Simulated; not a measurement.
# Settings and their price: P3N5 (Imm2) (96 atoms)

The cell holds 96 atoms: 36 P and 60 N. Its edges and angles: a = 7.839 Å, b = 12.872 Å, c = 8.801 Å, α = 90.0°, β = 90.0°, γ = 90.0°. It derives from P3N5 (Imm2), repeated 3×1×2. P3N5, space group Imm2, structure from the Crystallography Open Database, 3 x 1 x 2 conventional cells; positions as listed.

Geometry: as built.

Reference run: Kohn-Sham DFT, PBE, PAW (set soft_2), plane waves, cutoff 420 eV, k-mesh 2×1×2, gaussian smearing of 0.05 eV.

- r.m.s. force component: 1.003 eV/Å
- pressure: 7.292 GPa
- gap (highest filled to lowest empty level): 2.333 eV
- SCF cycles: 7
- time: 61 s on 4 threads of Arm Neoverse V1, shared host

Q: Estimate how much each variant changes the results, and its time and memory.
- support functions low
- support functions medium
- support functions medium, radius 3.24 Å
- support functions medium, radius 3.48 Å

Each row is set against the plane-wave reference (Kohn-Sham DFT, PBE, PAW (set soft_2), plane waves; r.m.s. force component 1.00 eV/Å). Energies are set beside the reference only for runs with its functional, potentials and electron count. Times are for 4 threads of Arm Neoverse V1, shared host. The reference's time includes the DOS, the stress and grids, which some other runs skip.

```tsv
run	Δ force, r.m.s. (meV/Å)	share of r.m.s. force (%)	Δ energy (meV/atom)	Δ gap (eV)	cycles	time	host memory (GiB)
reference	-	-	-	-	7	61 s	5.3
support functions low	1.36	0.135	-3.41	-5.0e-4	9	86 s	2.9
support functions medium	1.36	0.135	-3.41	-2.0e-4	10	95 s	2.9
support functions medium, radius 3.24 Å	1.62	0.162	-3.41	-3.0e-4	10	90 s	2.8
support functions medium, radius 3.48 Å	1.28	0.127	-3.41	-1.0e-4	10	1.7 min	3.1
```

Among numerical settings the force difference runs from 1.3 meV/Å (support functions medium, radius 3.48 Å) to 1.6 meV/Å (support functions medium, radius 3.24 Å). At 96 atoms the fastest of the runs at a preset level, support functions low, takes roughly 1.4 times the time of plane waves (whose run also made extra analyses, so the like-for-like ratio is larger), in 9 SCF cycles against 7. Differences between support functions and plane waves include what basis error the plane-wave run still has. As the radius goes from 3.24 to 3.48 Å, the force difference goes from 1.6 to 1.3 meV/Å, and the time from 90 s to 1.7 min. 

[Logs are printed without paths, hosts, clocks, repeated set-up lines and the standing remarks that a program may print on its own settings, such as how far it seeks lower states.]

[Hosts, paths, dates, database ids (printed as entryN), source tags and the programs' standing remarks are cut or masked in the printed files.]
